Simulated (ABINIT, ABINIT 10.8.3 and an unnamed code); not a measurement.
# LiH (Fm-3m): one GW calculation in two programs

Wanted: a cross-check of GW on LiH (Fm-3m) between programs and kinds of potentials.

Method: PBE and many-body steps on it, plane waves, in ABINIT 10.8.3 and the unnamed code.

The database entry behind the starting cell differs from later determinations by our own check (the deuteride, about 0.2 % short), so it need not match the best structure at ambient conditions.

## 1. The starting structure

It takes space group Fm-3m (No. 225, cubic). Conventional cell: a = 4.074 Å, b = 4.074 Å, c = 4.074 Å, α = 90.00°, β = 90.00°, γ = 90.00°. Li has 6 H at 2.04 Å nearest. Nearest to H lie 6 Li at 2.04 Å. Farther neighbours are not listed.

The cell and positions come from the Crystallography Open Database and are kept as given unless a step says otherwise.

## 2. Empty states on the mesh, 8×8×8 mesh, 316 bands

This step: ABINIT 10.8.3; DFT, PBE, plane waves, norm-conserving pseudopotentials.

The sums over transitions need many empty states on a uniform mesh; this step solves for them.

run.abi

```
acell 3*1.0 Angstrom
rprim 
  -0.000000000000 2.036750000000 2.036750000000
  2.036750000000 -0.000000000000 2.036750000000
  2.036750000000 2.036750000000 -0.000000000000
ntypat 2
znucl 3 1
natom 2
typat 1 2
xred 
  0.000000000000 0.000000000000 0.000000000000
  0.500000000000 0.500000000000 0.500000000000
pp_dirpath "pseudos"
pseudos "Li.upf, H.upf"
ecut 33
ngkpt 8 8 8
nshiftk 1
shiftk 0 0 0
kptopt 1
chksymbreak 0
irdden 1
istwfk *1
nband 316
prtvol 0
optdriver 6
gwr_task "HDIAGO"
paral_kgb 0
occopt 1
indata_prefix "in"
outdata_prefix "out"
tmpdata_prefix "tmp"
```

Started as:

```bash
OMP_NUM_THREADS=1 mpirun -n 8 abinit run.abi > log
```

Numbers of over 12 decimals in the logs are rounded to 6 here.

Output:

```text
.Version 10.8.3 of ABINIT. v10.8.2 released Aug 2026.

 Symmetries : space group Fm -3 m (#225); Bravais cF (face-center cubic)
[... echo of the input left out ...]
== DATASET  1 ==================================================================
-   mpi_nproc: 8, omp_nthreads: 1 (-1 if OMP is not activated)

--- !DatasetInfo
iteration_state: {dtset: 1, }
dimensions: {natom: 2, nkpt: 29, mband: 316, nsppol: 1, nspinor: 1, nspden: 1, mpw: 1056, }
cutoff_energies: {ecut:  33.0, pawecutdg:  -1.0, }
[...]
Direct band gap semiconductor
 Fundamental gap:     3.022 (eV)
   VBM:    -0.348 (eV) at k: [ 5.0000E-01,  5.0000E-01,  0.0000E+00]
   CBM:     2.674 (eV) at k: [ 5.0000E-01,  5.0000E-01,  0.0000E+00]
 Direct gap:         3.022 (eV) at k: [ 5.0000E-01,  5.0000E-01,  0.0000E+00]

== END DATASET(S) ==============================================================
================================================================================

 -outvars: echo values of variables after computation  --------
           etotal      0.0000000000E+00
            nband         316
             nkpt          29
          spgroup         225
 [... the other variables as echoed above ...]

 Calculation completed.
```

This step gave:

```yaml
gap: 3.022 eV
k_of_the_valence_top: 0.5, 0.5, 0
k_of_the_conduction_bottom: 0.5, 0.5, 0
least_direct_gap: 3.022 eV
k_points_computed: 29
lowest_point_of_the_top_converged_band_above_the_valence_top: 385.4766 eV
```

On this mesh the gap is 3.022 eV.

The density comes from a self-consistent run that is not shown.

## 3. Screening, 8×8×8 mesh, 127 bands, screening to 283 eV

The RPA dielectric matrix is built and inverted for each q.

This step: RPA screening on PBE, plane waves, norm-conserving pseudopotentials.

Changes to run.abi since step 2:

```diff
@@ -20,10 +20,11 @@
 chksymbreak 0
-irdden 1
 istwfk *1
-nband 316
-prtvol 0
-optdriver 6
-gwr_task "HDIAGO"
-paral_kgb 0
 occopt 1
+irdwfk 1
+optdriver 3
+nband 127
+ecuteps 10.4
+inclvkb 2
+awtr 1
+symchi 1
 indata_prefix "in"
```

Output:

```text
.Version 10.8.3 of ABINIT. v10.8.2 released Aug 2026.

 Symmetries : space group Fm -3 m (#225); Bravais cF (face-center cubic)
[... echo of the input left out ...]
== DATASET  1 ==================================================================
-   mpi_nproc: 8, omp_nthreads: 1 (-1 if OMP is not activated)

--- !DatasetInfo
iteration_state: {dtset: 1, }
dimensions: {natom: 2, nkpt: 29, mband: 127, nsppol: 1, nspinor: 1, nspden: 1, mpw: 1056, }
cutoff_energies: {ecut:  33.0, pawecutdg:  -1.0, }
electrons: {nelect:   4.00000000E+00, charge:   0.00000000E+00, occopt:   1.00000000E+00, tsmear:   1.00000000E-02, }

 SCREENING: Calculation of the susceptibility and dielectric matrices

 Based on a program developped by R.W. Godby, V. Olevano, G. Onida, and L. Reining.
 Incorporated in ABINIT by V. Olevano, G.-M. Rignanese, and M. Torrent.
.Using double precision arithmetic ; gwpc =  8

[... cell and pseudopotentials left out ...]
--------------------------------------------------------------------------------

 ==== K-mesh for the wavefunctions ====
 Number of points in the irreducible wedge :    29
[... list of points left out ...]
 Together with 48 symmetry operations and time-reversal symmetry
 yields   512 points in the full Brillouin Zone.

 ==== Q-mesh for the screening function ====
 Number of points in the irreducible wedge :    29
[... list of points left out ...]
 Together with 48 symmetry operations and time-reversal symmetry
 yields   512 points in the full Brillouin Zone.

 setmesh: FFT mesh size selected  =    24x   24x   24
          total number of points  =        13824

 vcoul_init : cutoff-mode = AUXILIARY_FUNCTION
 q-points for optical limit:   1
     1)      0.000010    0.000020    0.000030

- screening: taking advantage of time-reversal symmetry
- Maximum band index for partially occupied states nbvw = 2
- Remaining bands to be divided among processors   nbcw = 125
- Number of bands treated by each node ~15

 Number of electrons calculated from density =    4.0000; Expected =    4.0000
 average of density, n =  0.035077
 r_s =    1.8951
 omega_plasma =   18.0662 [eV]

 calculating chi0 at frequencies [eV] :
  1    0.000000E+00    0.000000E+00
  2    0.000000E+00    1.806615E+01

--------------------------------------------------------------------------------
  q-point number  1        q = ( 0.000000, 0.000000, 0.000000) [r.l.u.]
--------------------------------------------------------------------------------
[... chi0 elements left out ...]
 For q-point:  0.000010 0.000020 0.000030
  dielectric constant =   4.0092
  dielectric constant without local fields =   4.4047

  Average fulfillment of the sum rule on Im[epsilon] for q-point    1 :     96.38  [%]
[... wings left out ...]
  q-point number  2        q = ( 0.125000, 0.000000, 0.000000) [r.l.u.]
--------------------------------------------------------------------------------
[... chi0 elements left out ...]
  Average fulfillment of the sum rule on Im[epsilon] for q-point    2 :    101.85  [%]

 [... 27 further q-points ...]
```

Numbers from this step:

| Property | Result |
| --- | --- |
| ε∞ with local fields, on this mesh, along the program's q direction | 4.009 |
| the same without local fields | 4.405 |
| plasma frequency | 18.07 eV |
| plane waves in the screening matrix | 169 |

Local fields lower ε∞ by 9 %.

## 4. ABINIT, norm-conserving, Godby-Needs plasmon pole

The self-energy is evaluated for the states that the input lists, and the levels follow from it, in one-shot runs by the linearised quasiparticle equation.

This step: G0W0 on PBE, plane waves, norm-conserving pseudopotentials.

Changes to run.abi since step 3:

```diff
@@ -23,8 +23,17 @@
 irdwfk 1
-optdriver 3
+optdriver 4
 nband 127
+gwcalctyp 0
+ecutsigx 33
+symsigma 1
+nkptgw 2
+kptgw 
+  0.5000000000 0.5000000000 0.0000000000
+  0.0000000000 0.0000000000 0.0000000000
+bdgw 
+  1 5
+  1 6
 ecuteps 10.4
-inclvkb 2
-awtr 1
-symchi 1
+irdscr 1
+ppmodel 1
 indata_prefix "in"
```

Output:

```text
.Version 10.8.3 of ABINIT. v10.8.2 released Aug 2026.

 Symmetries : space group Fm -3 m (#225); Bravais cF (face-center cubic)
[... echo of the input left out ...]
== DATASET  1 ==================================================================
-   mpi_nproc: 8, omp_nthreads: 1 (-1 if OMP is not activated)

--- !DatasetInfo
iteration_state: {dtset: 1, }
dimensions: {natom: 2, nkpt: 29, mband: 127, nsppol: 1, nspinor: 1, nspden: 1, mpw: 1056, }
cutoff_energies: {ecut:  33.0, pawecutdg:  -1.0, }
electrons: {nelect:   4.00000000E+00, charge:   0.00000000E+00, occopt:   1.00000000E+00, tsmear:   1.00000000E-02, }

 SIGMA: Calculation of the GW corrections

 Based on a program developped by R.W. Godby, V. Olevano, G. Onida, and L. Reining.
 Incorporated in ABINIT by V. Olevano, G.-M. Rignanese, and M. Torrent.
.Using double precision arithmetic ; gwpc =  8

[... cell and pseudopotentials left out ...]
--------------------------------------------------------------------------------

 ==== K-mesh for the wavefunctions ====
 Number of points in the irreducible wedge :    29
[... list of points left out ...]
 Together with 48 symmetry operations and time-reversal symmetry
 yields   512 points in the full Brillouin Zone.

 ==== Q-mesh for screening function ====
 Number of points in the irreducible wedge :    29
[... list of points left out ...]
 Together with 48 symmetry operations and time-reversal symmetry
 yields   512 points in the full Brillouin Zone.

 vcoul_init : cutoff-mode = AUXILIARY_FUNCTION
 q-points for optical limit:   1
     1)      0.000010    0.000020    0.000030
 setmesh: FFT mesh size selected  =    30x   30x   30
          total number of points  =        27000

 Number of electrons calculated from density =    4.0000; Expected =    4.0000
 average of density, n =  0.035077
 r_s =    1.8951
 omega_plasma =   18.0662 [eV]

 === KS Band Gaps ===
  >>>> For spin  1
   Minimum direct gap =   3.0221 [eV], located at k-point      :   0.5000  0.5000  0.0000
   Fundamental gap    =   3.0221 [eV], Top of valence bands at :   0.5000  0.5000  0.0000
                                       Bottom of conduction at :   0.5000  0.5000  0.0000
 SIGMA fundamental parameters:
 PLASMON POLE MODEL  1
 number of plane-waves for SigmaX                 1037
 number of plane-waves for SigmaC and W            169
 number of plane-waves for wavefunctions          1037
 number of bands                                   127
 number of independent spin polarizations            1
 number of spinorial components                      1
 number of k-points in IBZ                          29
 number of q-points in IBZ                          29
 number of symmetry operations                      48
 number of k-points in BZ                          512
 number of q-points in BZ                          512
 number of frequencies for dSigma/dE                 9
 frequency step for dSigma/dE [eV]                0.25
 number of omega for Sigma on real axis              0
 max omega for Sigma on real axis  [eV]           0.00
 zcut for avoiding poles [eV]                     0.10

 EPSILON^-1 parameters (SCR file):
 dimension of the eps^-1 matrix on file            169
 dimension of the eps^-1 matrix used               169
 number of plane-waves for wavefunctions          1037
 number of bands                                   127
 number of q-points in IBZ                          29
 number of frequencies                               2
 number of real frequencies                          1
 number of imag frequencies                          1

 matrix elements of self-energy operator (all in [eV])

 Perturbative Calculation

--- !SelfEnergy_ee
iteration_state: {dtset: 1, }
kpoint     : [   0.500,    0.500,    0.000, ]
spin       : 1
KS_gap     :    3.022
QP_gap     :    4.970
Delta_QP_KS:    1.948
data: !SigmaeeData |
     Band     E0 <VxcDFT>   SigX SigC(E0)      Z dSigC/dE  Sig(E)    E-E0       E
        1 -44.599 -25.708 -39.786   5.439   0.765  -0.306 -32.321  -6.613 -51.211
        2  -0.348 -11.306 -14.553   1.384   0.772  -0.296 -12.744  -1.438  -1.786
        3   2.674  -7.648  -3.711  -3.308   0.812  -0.232  -7.138   0.510   3.184
        4  10.239  -8.235  -2.670  -4.533   0.779  -0.283  -7.431   0.804  11.044
        5  10.239  -8.235  -2.670  -4.533   0.779  -0.283  -7.431   0.804  11.044

--- !SelfEnergy_ee
iteration_state: {dtset: 1, }
kpoint     : [   0.000,    0.000,    0.000, ]
spin       : 1
KS_gap     :   20.729
QP_gap     :   22.882
Delta_QP_KS:    2.152
data: !SigmaeeData |
     Band     E0 <VxcDFT>   SigX SigC(E0)      Z dSigC/dE  Sig(E)    E-E0       E
        1 -44.649 -25.626 -39.725   5.434   0.773  -0.294 -32.325  -6.699 -51.348
        2  -5.602  -9.916 -15.631   3.360   0.714  -0.400 -11.598  -1.681  -7.283
        3  15.128 -11.718  -4.656  -6.345   0.657  -0.523 -11.247   0.471  15.599
        4  17.057  -8.964  -2.438  -5.432   0.715  -0.398  -8.181   0.783  17.839
        5  17.057  -8.964  -2.438  -5.432   0.715  -0.398  -8.181   0.783  17.839
        6  17.057  -8.964  -2.438  -5.432   0.715  -0.398  -8.181   0.783  17.839

== END DATASET(S) ==============================================================
================================================================================

 -outvars: echo values of variables after computation  --------
           etotal      0.0000000000E+00
            nband         127
             nkpt          29
          spgroup         225
 [... the other variables as echoed above ...]

 Calculation completed.
```

This step gave:

```
G0W0 gap on the points computed              : 4.970 eV
starting gap on the mesh                     : 3.022 eV
k of the valence top                         : 0.5, 0.5, 0
k of the conduction bottom                   : 0.5, 0.5, 0
Z at the valence top                         : 0.772
Z at the conduction bottom                   : 0.812
least direct G0W0 gap on the computed points : 4.970 eV
```

The gap on the mesh goes from 3.02 eV to 4.97 eV, a correction of +1.95 eV.

## 5. The unnamed code, norm-conserving, Godby-Needs plasmon pole

This step: unnamed code; G0W0 on PBE, plane waves, norm-conserving pseudopotentials.

G0W0 replaces the xc potential by the self-energy, built once from these orbitals. Only a window of levels is corrected, while the sums run over the empty bands that the input names.

input.yaml

```yaml
crystal:
  lattice:
    - [0.0, 2.03675, 2.03675]
    - [2.03675, 0.0, 2.03675]
    - [2.03675, 2.03675, 0.0]
  atoms:
    - { symbol: Li, position: [0.0, 0.0, 0.0] }
    - { symbol: H, position: [0.5, 0.5, 0.5] }
kpoints:
  mp_grid: { grid: [8, 8, 8] }
hamiltonian:
  xc: pbe
  pseudopotentials: { kind: nc, accuracy: standard }
scf:
  occupations: { method: fixed }
gw:
  n_empty_bands: 125
  ecut_chi: 283.0
  qp_bands: [v2, c2]
  qp_kpoints: [[0.5, 0.5, 0.0], [0.0, 0.0, 0.0]]
  screening: { model: godby_needs }
  pair_densities: pseudo
  plasmon_pole_fit_frequency: 18.0662
basis:
  ecutwfc: 897.98
```

Started as:

```bash
dft run input.yaml --threads 8 --pin off --max-ram 18432MiB --backend cpu --events-out ev --progress --plain --runs-dir out
```

Output:

```text
Warning: basis.ecutwfc = 897.98 eV is below the records' recommended 1006.821291 eV, and the density's cutoff is lower with it unless basis.ecutrho_ratio is high enough to keep the records' density cutoff: compare with a run at a higher cutoff
Engine: dft, x86_64-unknown-linux-gnu
Pseudopotentials: kind: nc
Pseudopotential: Li, nc, valence charge 3, recommended cutoff 1006.821291 eV (normal), Li.nc.paw (PseudoDojo's, or run here from an input of PseudoDojo's; its table is named by hamiltonian.pseudopotentials.accuracy)
Pseudopotential: H, nc, valence charge 1, recommended cutoff 979.609905 eV (normal), H.nc.paw (PseudoDojo's, or run here from an input of PseudoDojo's; its table is named by hamiltonian.pseudopotentials.accuracy)
Functional definition: PBE
  parameter kappa = 0.804
  parameter beta = 0.066725
  exchange = pbe_x(kappa = kappa, mu = beta*pi^2/3)
  correlation = pbe_c(beta = beta)
Crystal: 2 atoms, lattice volume = 16.898 Å³
Basis set: ecut = 897.98 eV, 1037 PW (Γ)
Bands: 6, of which v1, the nominal top of the filled ones, is band 2 counted from 1 (1 counted from 0)
Symmetry: 48 space group operations
Space group: Fm-3m (ITA 225), of the structure as read, at distance tolerance 2.6e-5 Å
k-points: 29 of 512
Non-local potential: Li, projectors of the file, l = 0: 2, l = 1: 2
Non-local potential: H, projectors of the file, l = 0: 2, l = 1: 1
Initial density: superposition of atomic densities (chi_scale 0.1, normalization cell, long waves kept (reshape's long-wave potential 0.00 eV rms))
Initial wavefunctions: pseudopotential atomic-orbital guess
Functional: x = pbe(κ = 0.804, μ = 0.219515), c = pbe(β = 0.066725)
SCF iter   1: F=—  HF=-212.893994 eV  |F-HF|=—  |Δ(HF+E_count)|=         —  Δρ=5.83e-2  dr2=5.23e-1  ethr=3.10e-3  ⟨swp⟩=4.0  Hψ=1389  notcnv=0  defer=4
preconditioner: auto → none  [insulator: Δε(μ)=3.716 eV  Ē_g=14.173 eV  n_scr=0 (ndim 8)  ℏωp=12.8 eV  f_vac=0.000  ε∞_Penn≈1.8]
SCF iter   2: F=—  HF=-212.742002 eV  |F-HF|=—  |Δ(HF+E_count)|=   1.52e-1  Δρ=1.75e-2  dr2=5.22e-2  ethr=3.10e-3  ⟨swp⟩=2.0  Hψ=469  notcnv=0  defer=49
SCF iter   3: F=—  HF=-212.729769 eV  |F-HF|=—  |Δ(HF+E_count)|=   1.22e-2  Δρ=1.68e-3  dr2=2.07e-4  ethr=1.31e-3  ⟨swp⟩=2.6  Hψ=258  notcnv=0  defer=52
SCF iter   4: F=—  HF=-212.730185 eV  |F-HF|=—  |Δ(HF+E_count)|=   4.16e-4  Δρ=1.08e-4  dr2=6.29e-7  ethr=5.16e-6  ⟨swp⟩=2.1  Hψ=271  notcnv=0  defer=52
SCF iter   5: F=-212.730186 eV  HF=-212.730186 eV  |F-HF|=2.40e-9  |Δ(HF+E_count)|=   7.44e-7  Δρ=5.50e-6  dr2=1.07e-9  ethr=2.50e-9  ⟨swp⟩=4.7  Hψ=860  notcnv=0
SCF 1 converged in 5 iterations: F = -212.730186 eV  dr2 = 1.07e-9
NSCF: frozen V_eff on 29 k-points
G₀W₀ screening: q 1/29
[... further progress lines ...]
SCF converged after 5 iterations
Free energy (F): -212.730186 eV
Harris-Foulkes:  -212.730186 eV  (|F-HF|=2.40e-9)
Internal energy: -212.730186 eV  (E = F + TS)
E sigma→0 (E₀):  -212.730186 eV
Fermi energy:    0.393145 eV
--- Per-component energies (eV) ---
  E_band       = -91.415626
  E_kinetic    = 157.196586
  E_local      = -137.736922  (includes V_loc(G=0)·N_el)
  E_nonlocal   = -128.482702
  E_hartree    = 44.746430
  E_xc         = -55.860661
  E_vxc        = -71.885499  (∫ρ·V_xc dr)
  E_ewald      = -92.592916
  E_smearing   = -0.000000  (= −TS)
  E_closure    = 0.000000  (closes the sum)
  Σ components = -212.730186   (vs F -212.730186, Δ=0.00e0)
--- Band table (eV; the first three rows and the last of 29) ---
  k-point 0: bands = ["-43.9078", "-4.8606", "15.8689", "17.7977", "17.7977", "17.7977"]
  k-point 1: bands = ["-43.9017", "-4.5893", "13.8254", "16.4527", "17.2742", "17.2742"]
  k-point 2: bands = ["-43.8883", "-3.8126", "9.8560", "14.9917", "16.6073", "16.6073"]
  k-point 28: bands = ["-43.8573", "0.1884", "5.6287", "5.6287", "11.7972", "17.5121"]
--- G₀W₀: ω_p = 18.0662 eV, 512 q-points, 125 empty bands' worth ---
  eigenvalues of the whole cell's RPA ε∞ on this k-mesh (on a slab, of 1 + 4πα/V) = 4.0092, 4.0092, 4.0092; static W/v taken at q = 0 is 0.249426
  GN-PPA: 4380352/17113275 pairs with Re ω̃² < 0 across q-mesh
  bands read: the sum over 127 bands ends inside a degenerate multiplet in 2 slots, whose members it reads at an even weight; the widest, k=0: bands 127 to 129 (counted from 1) at 1/3 each
  `?` marks the rows in doubt; gw_qp.tsv's column doubts and the gw_qp event give each row's grounds
    ik  band        ε_KS         Σx   Σc(E_QP)       V_xc       Z   E_QP_lin       E_QP  E_QP is
     0     1    -43.9078   -39.7489     8.1738   -25.6257  0.7952   -50.8079   -49.8572  root ?
     0     2     -4.8606   -15.6498     4.1029    -9.9165  0.7262    -6.5726    -6.4911  root
     0     3     15.8689    -4.6563    -6.6054   -11.7182  0.7471    16.4145    16.3254  root
     0     4     17.7977    -2.4382    -5.7799    -8.9638  0.6679    18.5261    18.5435  root
    20     1    -43.8575   -39.8103     8.1583   -25.7081  0.7899   -50.6946   -49.8013  root ?
    20     2      0.3931   -14.5721     1.8447   -11.3062  0.7717    -1.0487    -1.0279  root
    20     3      3.4152    -3.7111    -3.4321    -7.6476  0.8116     3.9217     3.9196  root
    20     4     10.9806    -2.6704    -4.7757    -8.2354  0.7818    11.7844    11.7699  root
```

It took 6.6 s on 8 threads; peak memory 0.99 GiB.

This step gave:

- G0W0 gap on the points computed: 4.947 eV
- starting gap on the mesh: 3.022 eV
- Z at the valence top: 0.7717
- Z at the conduction bottom: 0.8116
- k of the valence top: 0, -0.5, -0.5
- k of the conduction bottom: 0, -0.5, -0.5
- gap by the linearised equation: 4.970 eV

Against G0W0 in ABINIT (8×8×8 mesh, 127 bands, screening to 283 eV, Godby-Needs plasmon pole), the gap moves by −0.023 eV.

(Part 1 of 2 ends here.)

[Paths, hosts, dates, memory and timing lines, banners, echoed tables and standing remarks are left out of the program output.]

[Logs are printed without paths, hosts, clocks, repeated set-up lines and the standing remarks that a program may print on its own settings, such as how far it seeks lower states.]

[Runs of the session that timed out or met a known fault of the program may be left out.]

[Hosts, paths, dates, database ids (printed as entryN), source tags and the programs' standing remarks are cut or masked in the printed files.]

[G0W0 gaps are taken among the corrected bands and points alone; a level outside them can change the order at an edge.]

[Where the unnamed code stands beside ABINIT at settings called matched, ABINIT's density can come from a denser mesh and the files from another edition; pairs whose starting gaps differed by over 0.03 eV were left out, so agreement reads better than it is.]
